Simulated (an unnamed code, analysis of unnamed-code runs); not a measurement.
# V_N (+2) in a 54-atom cell of AlN (F-43m), part 2 of 2

One charge state (+2) of a vacancy in AlN (F-43m), run in a cell of 54 host atoms with 1 N taken out.

unnamed code; plane-wave PAW DFT, PBE; relaxation and single points of a defect supercell at fixed charge in a uniform background.

So far: The structure; Relaxation, PBE.

## (3) Levels and charges at this geometry

Level of this step: plane-wave PAW DFT, PBE; single point of a charged defect supercell on the structure relaxed with PBE; PAW set soft_1 (unnamed code).

The relaxed structure is kept and the sampling changed to a 2×2×2 shifted mesh. This run also reports how far each state near the gap is spread, and the spin density at the nuclei.

The sampling is now a 2×2×2 shifted mesh.

qp2_M1.point/input.yaml

```yaml
crystal:
  checkpoint: "../qp2_M1.relax_smeared.run"
  host: checkpoint
total_charge: 2
basis:
  ecutwfc: 420
  xc_grid: 2
hamiltonian:
  xc: pbe
  pseudopotentials: { kind: paw, paw: { folder: soft_1 } }
kpoints:
  mp_grid: { grid: [2, 2, 2], shift: [0.5, 0.5, 0.5] }
magnetization:
  spin_polarized: true
  initial_magnetization: 1
  spin_locking: { lock_magnetization: hard }
scf:
  occupations: { method: fermi_dirac, width: 0.01 }
  max_iter: 60
output:
  forces: true
  eigenvalues: true
  charged_corrections:
    epsilon: 4.64
    static_epsilon: 8.51
    defect_position: [0.416667, 0.416667, 0.416667]
  eigenstates: { localisation: true }
  populations: true
  efg: {}
checkpoint:
  read: "../qp2_M1.relax_smeared.run"
  write: "../qp2_M1.point.run"
  compress: false
  write_wavefunctions: false
  write_every: 100000
```

Launch:

```bash
dft run input.yaml --threads 4 --pin off --max-ram 7536MiB --backend cpu --events-out ev --progress --plain --runs-dir out
```

Numbers of over 12 decimals in the logs are rounded to 6 here.

The log of the run:

```text
[...]
Warning: at least one further symmetry operation maps every atom of the structure, as the run holds it, onto an atom to within 3.67e-5 (fractional), and is not used: no operation is sought that the atoms, as the run holds them, miss by more than 2.00e-5, [...]
crystal.checkpoint: the structure is that of <dir>, a `relax` run, at its step 8: its result, under pbe at a charge of 2 e; 53 atoms read, 0 with a starting moment; crystal.structure_sha256 for this input is
[...]
Crystal: 53 atoms, lattice volume = 575.972 Å³
Basis set: ecut = 420 eV, 11191 PW (Γ), exchange–correlation on 128×128×128 points (8 copies of the dense FFT grid, shifted against one another)
Bands: 158, of which v1, the nominal top of the filled ones, is band 105 counted from 1 (104 counted from 0)
Symmetry: 1 space group operations
[...]
k-points: 4 of 8 (time reversal used)
[...]
Stability of the state it starts from, as read at its close in the collinear treatment: not read negative (Ritz values of 1 − χ₀K, real part plus size of imaginary part, from 0.61 to 0.95, by its mixing steps under no symmetry); [...]
Starting moments: Σ|m| = 1 μB on 53 of 53 sites; this step starts from the density that it was given
[...]
iter 1 solved again at ethr=6.28e-4 eV; its pass at ethr=3.10e-3 eV (dr2=1.31e0 eV) is discarded
[...]
SCF iter  11: F=-24581.274762 eV  HF=-24581.274762 eV  |F-HF|=2.20e-9  |Δ(HF+E_count)|=   2.91e-9  Δρ=4.51e-7 (↑4.14e-7 ↓4.51e-7)  dr2=3.85e-9  dr2_m=7.42e-11  M=1.000 μB ∫|m|=1.050 μB  ethr=6.83e-12  ⟨swp⟩=2.1  Hψ=2133  notcnv=0
SCF 1 converged in 11 iterations: F = -24581.274762 eV  dr2 = 3.85e-9
[...]
SCF converged after 11 iterations
[...]
Magnetization: 1.0000 μB (105.0000 up, 104.0000 down)
Absolute magnetization: 1.0514 μB (∫|ρ↑−ρ↓|, with the PAW one-centre terms)
[...]
Per-site moments (μB) at R_I (Å): [(0.000300421, 0.785114), (0.00638683, 0.784224), (0.00105077, 0.784352), [... 50 left out ...]
Free energy (F): -24581.274762 eV
[...]
Internal energy: -24581.272603 eV  (E = F + TS)
E sigma→0 (E₀):  -24581.273682 eV
Entropy (-TS):   -0.002159 eV (-0.041 meV/atom)
Fermi energy:    6.642613 (↑ 8.194720, ↓ 6.639171) eV
[...]
--- Forces (eV/Å), atoms counted from 1 ---
  atom   1  Al    -0.16029994    -0.16050720    -0.03327480
  atom   2  N      0.02940728     0.02912203    -0.00007530
  [... 7 atoms left out ...]
  atom  10  N      0.07810783     0.33763919     0.26040240
  [... 5 atoms left out ...]
  atom  16  N     -0.26374040     0.34653252    -0.09591130
  [... 5 atoms left out ...]
  atom  22  N      0.33905062     0.07852786     0.25890738
  [... 3 atoms left out ...]
  atom  26  N      0.30004977     0.29916582     0.04582166
  atom  27  Al    -0.76443429    -0.76441493    -0.80972712
  atom  28  Al     0.74398454     0.74431887    -0.73585991
  [... 3 atoms left out ...]
  atom  32  Al     0.81249410    -0.76287795     0.76833141
  [... 6 atoms left out ...]
  atom  39  N      0.34609372    -0.26285091    -0.09572842
  [... 4 atoms left out ...]
  atom  44  Al    -0.76207048     0.81208422     0.76697521
  atom  45  N      0.07622837    -0.26023204    -0.34078927
  [... 8 atoms left out ...]
  max |Σ_I F_I| component: 5.37e-6 eV/Å
--- PAW observables at the nuclei: V_zz in 10²¹ V/m², potentials from the cell's mean, atoms counted from 1 ---
  [... 18 lines on atoms farther from the defect left out ...]
  atom  10  N  V_zz =    +1.646765   η = 0.1190   by run symmetry: allowed
            electrostatic potential = -515.890475 V   contact ρ = 1414.959811 e/Å³   contact ρ_s (e/Å³): all electrons +0.012124, valence +0.039347
  [... 10 lines on atoms farther from the defect left out ...]
  atom  16  N  V_zz =    +1.753211   η = 0.1471   by run symmetry: allowed
[...]
atom  22  N  V_zz =    +1.646467   η = 0.1189   by run symmetry: allowed
[...]
atom  26  N  V_zz =    +1.706414   η = 0.2026   by run symmetry: allowed
[...]
atom  27  Al V_zz =    +5.890184   η = 0.0072   by run symmetry: allowed
[...]
atom  28  Al V_zz =    +6.004758   η = 0.0012   by run symmetry: allowed
[...]
atom  32  Al V_zz =    +5.874257   η = 0.0077   by run symmetry: allowed
[...]
atom  39  N  V_zz =    +1.752973   η = 0.1474   by run symmetry: allowed
[...]
atom  44  Al V_zz =    +5.878339   η = 0.0076   by run symmetry: allowed
[...]
atom  45  N  V_zz =    +1.645908   η = 0.1186   by run symmetry: allowed
[...]
--- Charged-cell corrections in eV (Makov–Payne, q = +2.000 e, ε = 4.640 of the electrons, 8.510 with the ions) ---
[...]
E_corr1          = +2.154614  (monopole, q²α_M/2εL)
  F Makov-Payne    = n/a  (the rows are of the electrons' constant alone; dft place-levels tells what screens the charge)
[...]
--- Band table (eV; the first three rows and the last of 8) ---
[...]
[... further k-points left out ...]
--- Löwdin populations: 53 sites ---
  site symbol       q [e]    m [muB]
     0     Al      1.9283    -0.0017
     1      N      5.9708     0.0088
  [... 7 atoms left out ...]
     9      N      5.9548     0.0328
  [... 5 atoms left out ...]
    15      N      5.9544     0.0355
  [... 5 atoms left out ...]
    21      N      5.9548     0.0328
  [... 3 atoms left out ...]
    25      N      5.9577     0.0283
    26     Al      2.0531     0.0929
    27     Al      2.0470     0.0858
  [... 3 atoms left out ...]
    31     Al      2.0539     0.0886
  [... 6 atoms left out ...]
    38      N      5.9544     0.0355
  [... 4 atoms left out ...]
    43     Al      2.0537     0.0885
    44      N      5.9548     0.0327
  [... 8 atoms left out ...]
  spilling = 0.007065 (of n_electrons = 209.000000)
```

Run time: 65 s. Hardware: 4 threads of Arm Neoverse V1, shared host; peak memory 2.1 GiB.

In the SCF lines HF is the Harris–Foulkes energy and dr2 the Hartree energy of the density residual, in eV; the loop may stop once dr2 is under the threshold and the program's other checks hold. Hψ counts applications of the Hamiltonian.

Under PBE at a 2×2×2 shifted mesh the largest force component on this structure is 0.81 eV/Å, so it isn't at rest in these settings.

States next to the filling edge at the first k-point, on the run's own zero (eigenstates.tsv). The participation number counts the atoms that a state is spread over, of 53; bands count from 0.

```
spin  band  energy (eV)  occupation  participation  largest share on  share
down    98        6.302        1.00           23.8               N51   0.09
down    99        6.303        1.00           24.9               N14   0.08
down   100        6.365        1.00           27.2               N18   0.06
down   101        6.404        1.00           26.6               N49   0.06
down   102        6.609        0.95           23.5                N6   0.07
down   103        6.612        0.94           15.3              Al32   0.12
down   104        6.659        0.12           22.9               N51   0.08
down   105       10.227        0.00           13.3              Al27   0.20
down   106       10.630        0.00           11.5              Al28   0.20
down   107       10.647        0.00           11.6              Al32   0.17
down   108       11.097        0.00           47.6              Al25   0.03
  up    99        6.270        1.00           25.3               N14   0.08
  up   100        6.272        1.00           33.8               N51   0.06
  up   101        6.349        1.00           26.9               N18   0.06
  up   102        6.364        1.00           26.9               N49   0.06
  up   103        6.593        1.00           23.3                N6   0.07
  up   104        6.616        1.00           22.9               N51   0.07
  up   105       10.015        0.00           11.6              Al27   0.22
  up   106       10.397        0.00           10.3              Al28   0.22
  up   107       10.415        0.00           10.4              Al32   0.18
  up   108       11.082        0.00           47.6              Al25   0.03
  up   109       11.097        0.00           47.9              Al28   0.04
```

Löwdin populations of the atoms near the centre, and their excess over far atoms of the same element, which can also hold differences between inequivalent host sites (the log counts sites from 0):

```
atom  distance from the centre (Å)  electrons  excess
Al27                          1.96      2.053   0.128
Al44                          1.96      2.054   0.129
Al32                          1.96      2.054   0.129
Al28                          1.98      2.047   0.122
 N22                          3.10      5.955  -0.013
 N10                          3.10      5.955  -0.013
 N39                          3.11      5.954  -0.013
 N16                          3.11      5.954  -0.013
```

The atoms' spheres hold 0.50 of the 1 μB, none over 0.03 μB.

Contact couplings A = (2/3) μ0 ge μB gN μN ρs / (2S h), for each element's most abundant magnetic isotope:

```
atom  isotope  distance from the centre (Å)  contact spin density (e/Å³)  A (MHz)
Al27     27Al                          1.96                       0.0345      6.0
Al38     27Al                          3.65                      -0.0206     -3.6
Al15     27Al                          3.65                      -0.0206     -3.6
Al52     27Al                          5.71                      -0.0197     -3.4
 Al1     27Al                          5.71                      -0.0187     -3.2
Al50     27Al                          3.65                      -0.0187     -3.2
 Al5     27Al                          5.72                      -0.0185     -3.2
Al36     27Al                          5.71                      -0.0175     -3.0
Al13     27Al                          5.71                      -0.0175     -3.0
Al30     27Al                          3.65                      -0.0156     -2.7
```

From the caveats of place-levels on the PBE run of this state at a 2×2×2 shifted mesh, each cut to its opening words:

- charge +2 (1 μB): it parts from the run at its places by a charge that spreads by about 1.7 Å along one vector (1.3 Å or more is wide), by its potential at epsilon 4.64, taken [...]
- charge +2 (1 μB): a band-filling correction moves a carrier to the host's band edge, which changes its energy by -0.491 eV
- charge +2 (1 μB): its alignment with the host at atomic sites is doubtful: the mean over the far sites moves by -0.2644 eV from their farther parts to their nearer, more than [...]
- charge +2 (1 μB): the host's ions (past the first shell or, of a walk that freed a part, those that it held) aren't shown at rest: they stand up to 0.016 Å off their sites, 0.13 [...]

## (4) Results

- charge: +2
- total moment: 1.00 μB, locked in the input
- energy gained in the first finished relaxation of this state as set up: 1.38 eV, from the randomly displaced start
- largest displacement from the ideal sites: 0.07 Å
- atoms nearest to the centre: Al 1.96, Al 1.96, Al 1.96, Al 1.98, N 3.10, N 3.10, N 3.11, N 3.11, N 3.11, N 3.11, N 3.11, N 3.11, N 3.11, N 3.11 Å
- states at the filling edge: filled in part

What this shows: At charge +2 the cell relaxes by 1.38 eV from its start (a figure that depends in part on that start) in its first finished relaxation; after the last one (PBE) atoms stand up to 0.07 Å from the ideal sites. place-levels (PBE) holds charge +2 at 1 μB, and puts (+2/+1) at 0.00 eV (with band filling) above the valence top, with a gap of 3.31 eV. The energy fell by 1.377 eV from the randomly displaced start; against the sites as typed, Al28 ends farthest off, by 0.07 Å, once the mean shift is taken out. Against a neutral run at the same places, place-levels reads the difference in charge as wide (1.72 Å where it is widest against the cell, wide from 1.32 Å); the carrier so read can be that of either run. Under PBE at a 2×2×2 shifted mesh, some levels at the filling edge are filled in part, under a smearing of 0.01 eV. Under PBE at a 2×2×2 shifted mesh, the place-levels run that reads this state adds a band-filling term of -0.49 eV, which it does where it finds carriers beyond a band edge of the host. Under PBE the spin or a carrier reads as spread out; as far as it is, those hyperfine couplings shrink as the cell grows and aren't those of a centre alone. Limits: PBE makes the gap too small and tends to spread out bound carriers; force components of up to 0.81 eV/Å remain in a run at the final settings.

[Logs are printed without paths, hosts, clocks, repeated set-up lines and the standing remarks that a program may print on its own settings, such as how far it seeks lower states.]

[Hosts, paths, dates, database ids (printed as entryN), source tags and the programs' standing remarks are cut or masked in the printed files.]

[A defect's name tells the site on which it was built; relaxed atoms can leave that site.]

[For some hosts the program warned that the k-mesh of the response run may be too coarse for force constants and the static dielectric constant; such warnings are not shown here.]
